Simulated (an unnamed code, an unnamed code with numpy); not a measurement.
Records of electronic-structure calculations.

```cif
data_sio2
_symmetry_space_group_name_H-M 'Ama2'
_symmetry_Int_Tables_number 40
_cell_length_a 8.3321
_cell_length_b 8.8317
_cell_length_c 5.0074
_cell_angle_alpha 90.000
_cell_angle_beta 90.000
_cell_angle_gamma 90.000
_cell_volume 368.48
loop_
_atom_site_label
_atom_site_type_symbol
_atom_site_symmetry_multiplicity
_atom_site_Wyckoff_symbol
_atom_site_fract_x
_atom_site_fract_y
_atom_site_fract_z
_atom_site_occupancy
Si1 Si 8 c 0.93735 0.33535 0.99548 1
O1 O 4 a 0.00000 0.00000 0.39765 1
O2 O 8 c 0.54174 0.21622 0.75242 1
O3 O 4 b 0.25000 0.15760 0.57955 1
_calc_subject 'SiO2: band edges, effective masses and transport'
_calc_method 'DFT PBEsol, scalar-relativistic, plane waves, PAW; PAW set soft_1'
_calc_program 'unnamed code and the unnamed code with numpy post-processing'
_calc_settings_of_one_run 'cutoff 600 eV, 4×6×6 k-mesh, fixed occupations, PAW set soft 1'
_calc_cost '5 runs, 2.5 min in all on 8 threads of Arm Neoverse V2, shared host (the runs of this entry)'
_calc_notes 'Semilocal functionals usually give gaps that are too small, and light masses that are too light along with them.'
_calc_gap '5.700 eV, direct'
_calc_valence_band_maximum 'Γ'
_calc_conduction_band_minimum 'Γ'
_calc_electron_masses_m '0.548, 0.551, 0.556'
_calc_hole_masses_m '2.76, 5.4, 6.9'
_calc_seebeck_coefficient_at_300_k_n_type_1e19_cm_minus3_x_y_z '-206, -225, -223 µV/K'
_calc_seebeck_coefficient_at_300_k_p_type_1e19_cm_minus3_x_y_z '529, 501, 536 µV/K'
```

[Launcher and loader lines and one remark on files are left out of these logs.]

[Logs are printed without paths, hosts, clocks, repeated set-up lines and the standing remarks that a program may print on its own settings, such as how far it seeks lower states.]

[Hosts, paths, dates, database ids (printed as entryN), source tags and the programs' standing remarks are cut or masked in the printed files.]
